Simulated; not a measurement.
**Charge state +1 of Cu_i (void) in GaN (P6_3mc)**

How does the lattice of GaN (P6_3mc) respond to Cu_i (void) at charge +1, and which states lie at the filling edge? The model is a cell of 72 host atoms with 1 Cu put in.

Method: plane-wave PAW DFT, r2SCAN; relaxation and single points of a defect supercell at fixed charge in a uniform background.

## (1) Set-up

The cell holds 73 atoms: 36 Ga, 36 N and 1 Cu. Cell: a = 9.550 Å, b = 9.550 Å, c = 10.368 Å, α = 90.0°, β = 90.0°, γ = 120.0°. It derives from GaN (space group P6_3mc). Nearest the centre at fractional (0.667, 0.667, 0.094): Cu73 at 0.00 Å, N68 at 2.08 Å, Ga70 at 2.08 Å, N60 at 2.08 Å, Ga62 at 2.08 Å, N36 at 2.08 Å, Ga38 at 2.08 Å, N71 at 2.45 Å. The cell carries charge +1.

As a file:

```xyz
73
Lattice="9.5498 0.0000 0.0000 -4.7749 8.2704 0.0000 0.0000 0.0000 10.3677" Properties=species:S:1:pos:R:3 pbc="T T T"
Ga    1.5916    0.9189    2.5873
Ga    0.0000    1.8379    5.1792
N     1.5916    0.9189    4.5405
N     0.0000    1.8379    1.9486
Ga    1.5916    0.9189    7.7711
Ga    0.0000    1.8379   10.3630
N     1.5916    0.9189    9.7243
N     0.0000    1.8379    7.1324
Ga    0.0000    3.6757    2.5873
Ga   -1.5916    4.5947    5.1792
N     0.0000    3.6757    4.5405
N    -1.5916    4.5947    1.9486
Ga    0.0000    3.6757    7.7711
Ga   -1.5916    4.5947   10.3630
N     0.0000    3.6757    9.7243
N    -1.5916    4.5947    7.1324
Ga   -1.5916    6.4325    2.5873
Ga   -3.1833    7.3515    5.1792
N    -1.5916    6.4325    4.5405
N    -3.1833    7.3515    1.9486
Ga   -1.5916    6.4325    7.7711
Ga   -3.1833    7.3515   10.3630
N    -1.5916    6.4325    9.7243
N    -3.1833    7.3515    7.1324
Ga    4.7749    0.9189    2.5873
Ga    3.1833    1.8379    5.1792
N     4.7749    0.9189    4.5405
N     3.1833    1.8379    1.9486
Ga    4.7749    0.9189    7.7711
Ga    3.1833    1.8379   10.3630
N     4.7749    0.9189    9.7243
N     3.1833    1.8379    7.1324
Ga    3.1833    3.6757    2.5873
Ga    1.5916    4.5947    5.1792
N     3.1833    3.6757    4.5405
N     1.5916    4.5947    1.9486
Ga    3.1833    3.6757    7.7711
Ga    1.5916    4.5947   10.3630
N     3.1833    3.6757    9.7243
N     1.5916    4.5947    7.1324
Ga    1.5916    6.4325    2.5873
Ga    0.0000    7.3515    5.1792
N     1.5916    6.4325    4.5405
N     0.0000    7.3515    1.9486
Ga    1.5916    6.4325    7.7711
Ga    0.0000    7.3515   10.3630
N     1.5916    6.4325    9.7243
N     0.0000    7.3515    7.1324
Ga    7.9582    0.9189    2.5873
Ga    6.3665    1.8379    5.1792
N     7.9582    0.9189    4.5405
N     6.3665    1.8379    1.9486
Ga    7.9582    0.9189    7.7711
Ga    6.3665    1.8379   10.3630
N     7.9582    0.9189    9.7243
N     6.3665    1.8379    7.1324
Ga    6.3665    3.6757    2.5873
Ga    4.7749    4.5947    5.1792
N     6.3665    3.6757    4.5405
N     4.7749    4.5947    1.9486
Ga    6.3665    3.6757    7.7711
Ga    4.7749    4.5947   10.3630
N     6.3665    3.6757    9.7243
N     4.7749    4.5947    7.1324
Ga    4.7749    6.4325    2.5873
Ga    3.1833    7.3515    5.1792
N     4.7749    6.4325    4.5405
N     3.1833    7.3515    1.9486
Ga    4.7749    6.4325    7.7711
Ga    3.1833    7.3515   10.3630
N     4.7749    6.4325    9.7243
N     3.1833    7.3515    7.1324
Cu    3.1833    5.5136    0.9720
```

Screening for the image-charge correction: ε∞ = (5.83, 5.83, 6.02), ε0 = (10.10, 10.10, 11.19), computed on the host (DFPT, PBEsol, on the r2SCAN cell), and a cell off the functional's own equilibrium shifts the ionic part.

The cell's shortest repeat is 9.5 Å.

## (2) Geometry, r2SCAN

Random displacements of about 0.05 Å break the site symmetry at the start, so that the relaxation can reach a distorted minimum if there is one. Forces are taken at one point at (¼, ¼, ¼). The cell holds 1 electron fewer than the neutral one, with a uniform background that keeps it neutral on the whole.

Input file qp1.relax/input.yaml:

```yaml
crystal:
  lattice:
    - [9.54981763, 0.0, 0.0]
    - [-4.77490882, 8.27038467, 0.0]
    - [0.0, 0.0, 10.36766323]
  atoms:
    - { symbol: Ga, position: [0.22222222, 0.11111111, 0.24955312] }
    - { symbol: Ga, position: [0.11111111, 0.22222222, 0.49955312] }
    - { symbol: "N", position: [0.22222222, 0.11111111, 0.43794688] }
    - { symbol: "N", position: [0.11111111, 0.22222222, 0.18794688] }
    - { symbol: Ga, position: [0.22222222, 0.11111111, 0.74955312] }
    - { symbol: Ga, position: [0.11111111, 0.22222222, 0.99955312] }
    - { symbol: "N", position: [0.22222222, 0.11111111, 0.93794688] }
    - { symbol: "N", position: [0.11111111, 0.22222222, 0.68794688] }
    - { symbol: Ga, position: [0.22222222, 0.44444444, 0.24955312] }
    - { symbol: Ga, position: [0.11111111, 0.55555556, 0.49955312] }
    - { symbol: "N", position: [0.22222222, 0.44444444, 0.43794688] }
    - { symbol: "N", position: [0.11111111, 0.55555556, 0.18794688] }
    - { symbol: Ga, position: [0.22222222, 0.44444444, 0.74955312] }
    - { symbol: Ga, position: [0.11111111, 0.55555556, 0.99955312] }
    - { symbol: "N", position: [0.22222222, 0.44444444, 0.93794688] }
    - { symbol: "N", position: [0.11111111, 0.55555556, 0.68794688] }
    - { symbol: Ga, position: [0.22222222, 0.77777778, 0.24955312] }
    - { symbol: Ga, position: [0.11111111, 0.88888889, 0.49955312] }
    - { symbol: "N", position: [0.22222222, 0.77777778, 0.43794688] }
    - { symbol: "N", position: [0.11111111, 0.88888889, 0.18794688] }
    - { symbol: Ga, position: [0.22222222, 0.77777778, 0.74955312] }
    - { symbol: Ga, position: [0.11111111, 0.88888889, 0.99955312] }
    - { symbol: "N", position: [0.22222222, 0.77777778, 0.93794688] }
    - { symbol: "N", position: [0.11111111, 0.88888889, 0.68794688] }
    - { symbol: Ga, position: [0.55555556, 0.11111111, 0.24955312] }
    - { symbol: Ga, position: [0.44444444, 0.22222222, 0.49955312] }
    - { symbol: "N", position: [0.55555556, 0.11111111, 0.43794688] }
    - { symbol: "N", position: [0.44444444, 0.22222222, 0.18794688] }
    - { symbol: Ga, position: [0.55555556, 0.11111111, 0.74955312] }
    - { symbol: Ga, position: [0.44444444, 0.22222222, 0.99955312] }
    - { symbol: "N", position: [0.55555556, 0.11111111, 0.93794688] }
    - { symbol: "N", position: [0.44444444, 0.22222222, 0.68794688] }
    - { symbol: Ga, position: [0.55555556, 0.44444444, 0.24955312] }
    - { symbol: Ga, position: [0.44444444, 0.55555556, 0.49955312] }
    - { symbol: "N", position: [0.55555556, 0.44444444, 0.43794688] }
    - { symbol: "N", position: [0.44444444, 0.55555556, 0.18794688] }
    - { symbol: Ga, position: [0.55555556, 0.44444444, 0.74955312] }
    - { symbol: Ga, position: [0.44444444, 0.55555556, 0.99955312] }
    - { symbol: "N", position: [0.55555556, 0.44444444, 0.93794688] }
    - { symbol: "N", position: [0.44444444, 0.55555556, 0.68794688] }
    - { symbol: Ga, position: [0.55555556, 0.77777778, 0.24955312] }
    - { symbol: Ga, position: [0.44444444, 0.88888889, 0.49955312] }
    - { symbol: "N", position: [0.55555556, 0.77777778, 0.43794688] }
    - { symbol: "N", position: [0.44444444, 0.88888889, 0.18794688] }
    - { symbol: Ga, position: [0.55555556, 0.77777778, 0.74955312] }
    - { symbol: Ga, position: [0.44444444, 0.88888889, 0.99955312] }
    - { symbol: "N", position: [0.55555556, 0.77777778, 0.93794688] }
    - { symbol: "N", position: [0.44444444, 0.88888889, 0.68794688] }
    - { symbol: Ga, position: [0.88888889, 0.11111111, 0.24955312] }
    - { symbol: Ga, position: [0.77777778, 0.22222222, 0.49955312] }
    - { symbol: "N", position: [0.88888889, 0.11111111, 0.43794688] }
    - { symbol: "N", position: [0.77777778, 0.22222222, 0.18794688] }
    - { symbol: Ga, position: [0.88888889, 0.11111111, 0.74955312] }
    - { symbol: Ga, position: [0.77777778, 0.22222222, 0.99955312] }
    - { symbol: "N", position: [0.88888889, 0.11111111, 0.93794688] }
    - { symbol: "N", position: [0.77777778, 0.22222222, 0.68794688] }
    - { symbol: Ga, position: [0.88888889, 0.44444444, 0.24955312] }
    - { symbol: Ga, position: [0.77777778, 0.55555556, 0.49955312] }
    - { symbol: "N", position: [0.88888889, 0.44444444, 0.43794688] }
    - { symbol: "N", position: [0.77777778, 0.55555556, 0.18794688] }
    - { symbol: Ga, position: [0.88888889, 0.44444444, 0.74955312] }
    - { symbol: Ga, position: [0.77777778, 0.55555556, 0.99955312] }
    - { symbol: "N", position: [0.88888889, 0.44444444, 0.93794688] }
    - { symbol: "N", position: [0.77777778, 0.55555556, 0.68794688] }
    - { symbol: Ga, position: [0.88888889, 0.77777778, 0.24955312] }
    - { symbol: Ga, position: [0.77777778, 0.88888889, 0.49955312] }
    - { symbol: "N", position: [0.88888889, 0.77777778, 0.43794688] }
    - { symbol: "N", position: [0.77777778, 0.88888889, 0.18794688] }
    - { symbol: Ga, position: [0.88888889, 0.77777778, 0.74955312] }
    - { symbol: Ga, position: [0.77777778, 0.88888889, 0.99955312] }
    - { symbol: "N", position: [0.88888889, 0.77777778, 0.93794688] }
    - { symbol: "N", position: [0.77777778, 0.88888889, 0.68794688] }
    - { symbol: Cu, position: [0.666667, 0.666667, 0.09375] }
  host:
    repeats: [3, 3, 2]
    atoms:
      - { symbol: Ga, position: [0.66666667, 0.33333333, 0.49910624] }
      - { symbol: Ga, position: [0.33333333, 0.66666667, 0.99910624] }
      - { symbol: "N", position: [0.66666667, 0.33333333, 0.87589376] }
      - { symbol: "N", position: [0.33333333, 0.66666667, 0.37589376] }
total_charge: 1
basis:
  ecutwfc: 500
  xc_grid: 2
hamiltonian:
  xc: r2scan
  pseudopotentials: { kind: paw, paw: { folder: soft_1 } }
kpoints:
  mp_grid: { grid: [1, 1, 1], shift: [0.25, 0.25, 0.25] }
scf:
  occupations: { method: fixed }
  max_iter: 60
output:
  forces: true
  charged_corrections:
    epsilon: [5.83, 5.83, 6.02]
    static_epsilon: [10.1, 10.1, 11.19]
    defect_position: [0.666667, 0.666667, 0.09375]
relax:
  f_tol: 0.02
  max_steps: 80
  random_displacement: { amplitude: 0.05, seed: 8202 }
checkpoint:
  write: "../qp1.relax.run"
  compress: false
  write_wavefunctions: true
  write_every: 100000
```

The run is started by

```sh
> dft run input.yaml --threads 4 --pin off --max-ram 15073MiB --backend cpu --events-out ev --progress --plain --runs-dir out
```

Numbers of over 12 decimals in the logs are rounded to 6 here.

The log of the run:

```text
[... repeated set-up lines and file paths are left out, and long positions are rounded to six places ...]
Engine: dft, aarch64-unknown-linux-gnu
Pseudopotentials: kind: paw
Pseudopotential: Ga, paw, valence charge 13, recommended cutoff 500 eV (meta_gga), soft_1/Ga.paw
Pseudopotential: N, paw, valence charge 5, recommended cutoff 500 eV (meta_gga), soft_1/N.paw
Pseudopotential: Cu, paw, valence charge 19, recommended cutoff 500 eV (meta_gga), soft_1/Cu.paw
Functional definition: r2SCAN
  parameter k0 = 0.174
  parameter k1 = 0.065
  parameter a1 = 4.9479
  exchange = r2scan_x(k0 = k0, k1 = k1, a1 = a1)
  correlation = r2scan_c
Crystal: 73 atoms, lattice volume = 818.845 Å³
Basis set: ecut = 500 eV, 20899 PW (Γ), exchange–correlation on 144×144×160 points (8 copies of the dense FFT grid, shifted against one another)
Bands: 406, of which v1, the nominal top of the filled ones, is band 333 counted from 1 (332 counted from 0)
Symmetry: 1 space group operations
k-points: 1
Non-local potential: Ga, projectors of the file, l = 0: 2, l = 1: 2, l = 2: 3, l = 3: 1
Non-local potential: N, projectors of the file, l = 0: 2, l = 1: 2, l = 2: 1
Non-local potential: Cu, projectors of the file, l = 0: 3, l = 1: 2, l = 2: 3, l = 3: 1
PAW form: soft (Blöchl's): semilocal exchange-correlation on the pseudo side does not see the compensation charge
PAW frozen core: Ga, regenerated for the run's functional (the file was generated under x = pbe(κ = 0.804, μ = 0.219515), c = pbe(β = 0.066725))
PAW frozen core: N, regenerated for the run's functional (the file was generated under x = pbe(κ = 0.804, μ = 0.219515), c = pbe(β = 0.066725))
PAW frozen core: Cu, regenerated for the run's functional (the file was generated under x = pbe(κ = 0.804, μ = 0.219515), c = pbe(β = 0.066725))
PAW one-centre angular grid: Ga, 590 points (default); XC on 160 Gauss nodes
PAW one-centre angular grid: N, 302 points (default); XC on 160 Gauss nodes
PAW one-centre angular grid: Cu, 590 points (default); XC on 160 Gauss nodes
Initial density: superposition of atomic densities (chi_scale 0.1, normalization cell, long waves kept (reshape's long-wave potential 0.22 eV rms))
Initial wavefunctions: pseudopotential atomic-orbital guess
Functional: x = r2scan, c = r2scan; τ floored in thin density (d = 2e-4 eV/Å³)
SCF iter   1: F=—  HF=-157004.719145 eV  |F-HF|=—  |Δ(HF+E_count)|=         —  Δρ=1.19e-1  dr2=8.97e1  dr2_τ=1.00e1  ethr=3.10e-3  ⟨swp⟩=5.0  Hψ=1076  notcnv=0  defer=70
preconditioner: auto → Resta (q_TF=auto, 2.636 Å⁻¹)  ε∞=4.5  [insulator: Δε(μ)=3.697 eV  Ē_g=17.892 eV  n_scr=242 (ndim 8)  ℏωp=33.3 eV  f_vac=0.000  ε∞_Penn≈4.5]
SCF iter   2: F=—  HF=-156985.358465 eV  |F-HF|=—  |Δ(HF+E_count)|=    1.94e1  Δρ=5.28e-2  dr2=1.31e1  dr2_τ=1.25e0  ethr=3.10e-3  ⟨swp⟩=3.0  Hψ=782  notcnv=0  defer=71
SCF iter   3: F=—  HF=-156986.407482 eV  |F-HF|=—  |Δ(HF+E_count)|=    1.05e0  Δρ=1.90e-2  dr2=2.28e0  dr2_τ=1.42e-1  ethr=1.96e-3  ⟨swp⟩=2.0  Hψ=426  notcnv=0  defer=71
SCF iter   4: F=—  HF=-156986.630826 eV  |F-HF|=—  |Δ(HF+E_count)|=   2.23e-1  Δρ=1.83e-2  dr2=1.62e0  dr2_τ=3.43e-2  ethr=3.43e-4  ⟨swp⟩=4.0  Hψ=785  notcnv=0  defer=71
SCF iter   5: F=—  HF=-156986.216952 eV  |F-HF|=—  |Δ(HF+E_count)|=   4.14e-1  Δρ=4.47e-3  dr2=1.08e-1  dr2_τ=3.17e-3  ethr=2.43e-4  ⟨swp⟩=3.0  Hψ=677  notcnv=0  defer=71
SCF iter   6: F=—  HF=-156986.251234 eV  |F-HF|=—  |Δ(HF+E_count)|=   3.43e-2  Δρ=1.58e-3  dr2=1.76e-2  dr2_τ=9.34e-4  ethr=1.61e-5  ⟨swp⟩=3.0  Hψ=781  notcnv=0  defer=71
SCF iter   7: F=—  HF=-156986.249938 eV  |F-HF|=—  |Δ(HF+E_count)|=   1.30e-3  Δρ=6.43e-4  dr2=2.74e-3  dr2_τ=3.63e-5  ethr=2.65e-6  ⟨swp⟩=2.0  Hψ=669  notcnv=0  defer=71
SCF iter   8: F=—  HF=-156986.250312 eV  |F-HF|=—  |Δ(HF+E_count)|=   3.75e-4  Δρ=2.94e-4  dr2=5.76e-4  dr2_τ=8.44e-6  ethr=4.11e-7  ⟨swp⟩=3.0  Hψ=785  notcnv=0  defer=71
SCF iter   9: F=—  HF=-156986.250356 eV  |F-HF|=—  |Δ(HF+E_count)|=   4.35e-5  Δρ=7.19e-5  dr2=3.20e-5  dr2_τ=3.28e-6  ethr=8.65e-8  ⟨swp⟩=2.0  Hψ=673  notcnv=0  defer=71
SCF iter  10: F=-156986.250346 eV  HF=-156986.250346 eV  |F-HF|=3.65e-8  |Δ(HF+E_count)|=   9.65e-6  Δρ=3.66e-5  dr2=5.79e-6  dr2_τ=5.39e-7  ethr=1.50e-9  ⟨swp⟩=4.0  Hψ=1313  notcnv=0
SCF 1 converged in 10 iterations: F = -156986.250346 eV  dr2 = 5.79e-6
  greatest PAW one-centre occupation: 1.002 electrons in one spin orbital (limit 2), on the Cu atom at site 72 (counted from 0), in its partial waves of l = 0
relax step   1: F+E_penalty+E_count = -156986.25034613 eV  Δ(F+E_penalty+E_count) = +0.000e0 eV  max|allowed force component| = 4.890e0 eV/Å  Δτ_max = 0.0000 Å  (10 SCF iters, dr2 threshold 1.00e-5 eV, accepted)
[...]
relax step   2: F+E_penalty+E_count = -156989.02484205 eV  Δ(F+E_penalty+E_count) = -2.774e0 eV  max|allowed force component| = 1.702e0 eV/Å  Δτ_max = 0.1144 Å  (7 SCF iters, dr2 threshold 1.00e-4 eV, accepted)
relax step   3: F+E_penalty+E_count = -156989.85703949 eV  Δ(F+E_penalty+E_count) = -8.322e-1 eV  max|allowed force component| = 4.547e-1 eV/Å  Δτ_max = 0.2000 Å  (8 SCF iters, dr2 threshold 1.00e-4 eV, accepted)
relax step   4: F+E_penalty+E_count = -156989.89176030 eV  Δ(F+E_penalty+E_count) = -3.472e-2 eV  max|allowed force component| = 1.516e-1 eV/Å  Δτ_max = 0.0851 Å  (6 SCF iters, dr2 threshold 1.48e-5 eV, accepted)
relax step   5: F+E_penalty+E_count = -156989.89346575 eV  Δ(F+E_penalty+E_count) = -1.705e-3 eV  max|allowed force component| = 1.037e-1 eV/Å  Δτ_max = 0.0536 Å  (7 SCF iters, dr2 threshold 1.64e-6 eV, accepted)
relax step   6: F+E_penalty+E_count = -156989.89544425 eV  Δ(F+E_penalty+E_count) = -1.979e-3 eV  max|allowed force component| = 4.408e-2 eV/Å  Δτ_max = 0.0101 Å  (7 SCF iters, dr2 threshold 1.20e-6 eV, accepted)
[...]
relax step   7: F+E_penalty+E_count = -156989.89650656 eV  Δ(F+E_penalty+E_count) = -1.062e-3 eV  max|allowed force component| = 1.830e-2 eV/Å  Δτ_max = 0.0117 Å  (7 SCF iters, accepted)
NSCF: frozen V_eff on 1 k-points
the band table was solved once a step of the walk had ended and its energy, with any forces and stress, was formed, with the checks that follow a solve (1521 applications of the Hamiltonian). They found nothing against the state; [...]
iter 1 solved again at ethr=7.17e-12 eV; its pass at ethr=3.10e-3 eV (dr2=4.78e-8 eV) is discarded
SCF iter   1: F=—  HF=-156989.896507 eV  |F-HF|=—  |Δ(HF+E_count)|=         —  Δρ=2.94e-6  dr2=4.79e-8  dr2_τ=4.62e-9  ethr=7.17e-12  ⟨swp⟩=1.0  Hψ=1127  notcnv=0
SCF iter   2: F=-156989.896507 eV  HF=-156989.896507 eV  |F-HF|=2.40e-8  |Δ(HF+E_count)|=   4.35e-8  Δρ=1.83e-6  dr2=1.76e-8  dr2_τ=6.74e-10  ethr=7.17e-12  ⟨swp⟩=3.0  Hψ=1076  notcnv=0
SCF 8 converged in 2 iterations: F = -156989.896507 eV  dr2 = 1.76e-8
NSCF: frozen V_eff on 1 k-points
the band table was solved once a step of the walk had ended and its energy, with any forces and stress, was formed, with the checks that follow a solve (1151 applications of the Hamiltonian). They found nothing against the state; [...]
SCF converged after 2 iterations
Free energy (F): -156989.896507 eV
Harris-Foulkes:  -156989.896507 eV  (|F-HF|=2.40e-8)
Internal energy: -156989.896507 eV  (E = F + TS)
E sigma→0 (E₀):  -156989.896507 eV
Fermi energy:    9.845655 eV
--- Per-component energies (eV) ---
  E_band       = -876.178841
  E_kinetic    = 8916.038364
  E_local      = -57227.374179  (includes V_loc(G=0)·N_el)
  E_nonlocal   = -995.809015
  E_hartree    = 35178.369445
  E_xc         = -4228.370576
  E_vxc        = -5124.444028  (∫ρ·V_xc dr)
  E_paw        = -78932.924254  (= ΣΔE_a)
  E_vpaw       = -17081.133526  (= ΣTr[D̂ρ^β])
  E_aug_tail   = 0.001389  (compensation charges beyond the density's cutoff)
  E_vtau       = 279.803495  (kinetic-family band-sum trace: ∫τ·v_τ [+ j·A + Jᵃ·Aᵃ] dr)
  E_ewald      = -59674.951889
  E_core_change = -24.875792  (= ΣΔE_core)
  E_smearing   = -0.000000  (= −TS)
  E_closure    = -0.000000  (closes the sum)
  E_deformation_potential = 18.414695  (in the stress; not in F)
  Σ components = -156989.896507   (vs F -156989.896507, Δ=0.00e0)
--- Forces (eV/Å), atoms counted from 1 ---
  atom   1  Ga     0.00383929     0.00071701     0.00204643
  atom   2  Ga    -0.00361937     0.00169341     0.00008146
  [... 33 atoms left out ...]
  atom  36  N      0.00997665    -0.00815425    -0.00217380
  [... 1 atom left out ...]
  atom  38  Ga    -0.00845106     0.00935768    -0.00189108
  [... 2 atoms left out ...]
  atom  41  Ga     0.00485731    -0.00105944    -0.00164636
  [... 18 atoms left out ...]
  atom  60  N      0.00822864     0.00133193     0.00243042
  [... 1 atom left out ...]
  atom  62  Ga    -0.00374838    -0.00263909     0.00223217
  [... 2 atoms left out ...]
  atom  65  Ga     0.00109731    -0.00421465     0.00316929
  [... 2 atoms left out ...]
  atom  68  N      0.01830100    -0.00387036    -0.00016121
  [... 1 atom left out ...]
  atom  70  Ga    -0.01624571     0.00198809    -0.00090729
  atom  71  N     -0.00469168     0.00350037    -0.00116661
  [... 1 atom left out ...]
  atom  73  Cu     0.00029381     0.00018516     0.00027503
  max |Σ_I F_I| component: 8.32e-4 eV/Å
--- Charged-cell corrections in eV (Makov–Payne, q = +1.000 e, ε = [10.100, 10.100, 11.190]) ---
  F (periodic)     = -156989.896507  (uncorrected; the corrections below are reported, never added to it)
  E_corr1          = +0.209877  (monopole, q²α_M/2ε̄L, of the cell on which ε is isotropic)
  F Makov-Payne    = -156989.686630  (F + E_corr1; no measured alignment; for a localised charge, not one spread in a band: unchecked)
  no potential alignment in this run, which stands beside a crystal: run the host's input off dft write-host-input, and read the two finished runs by dft place-levels (neither reads a slab, a wire or a sheet, whose cell leaves a vacuum)
--- Band table (eV) ---
  k-point 0: bands = ["-105.4490", "-61.4344", "-61.2837", "-61.2795", [... 398 left out ...] "18.8266", "18.9047", "19.0724", "19.1954"]
--- Relaxed structure (7 steps of the walk, 7 accepted, 0 SCFs on fresh bases) ---
  F+E_penalty+E_count = -156989.89650656 eV   max|allowed force component| = 1.830e-2 eV/Å
  atoms:
    - { symbol: Ga, position: [0.222087, 0.111744, 0.249155] }
    - { symbol: Ga, position: [0.111289, 0.222718, 0.498618] }
    [... 33 atoms left out ...]
    - { symbol: N, position: [0.438063, 0.552369, 0.188084] }
    [... 1 atom left out ...]
    - { symbol: Ga, position: [0.435624, 0.551738, 0.990346] }
    [... 2 atoms left out ...]
    - { symbol: Ga, position: [0.548885, 0.784932, 0.256903] }
    [... 18 atoms left out ...]
    - { symbol: N, position: [0.780790, 0.552843, 0.188261] }
    [... 1 atom left out ...]
    - { symbol: Ga, position: [0.782189, 0.551873, 0.990293] }
    [... 2 atoms left out ...]
    - { symbol: Ga, position: [0.902683, 0.785107, 0.256872] }
    [... 2 atoms left out ...]
    - { symbol: N, position: [0.781379, 0.895895, 0.188063] }
    [... 1 atom left out ...]
    - { symbol: Ga, position: [0.782335, 0.898466, 0.990332] }
    - { symbol: N, position: [0.890226, 0.779140, 0.935400] }
    [... 1 atom left out ...]
    - { symbol: Cu, position: [0.666734, 0.667424, 0.128632] }
```

It took 3.8 min on 4 threads of Arm Neoverse V2, shared host; peak memory 2.9 GiB; 15 min of CPU time.

(Part 1 of 2 ends here.)

[Logs are printed without paths, hosts, clocks, repeated set-up lines and the standing remarks that a program may print on its own settings, such as how far it seeks lower states.]

[Hosts, paths, dates, database ids (printed as entryN), source tags and the programs' standing remarks are cut or masked in the printed files.]

[A defect's name tells the site on which it was built; relaxed atoms can leave that site.]

[For some hosts the program warned that the k-mesh of the response run may be too coarse for force constants and the static dielectric constant; such warnings are not shown here.]
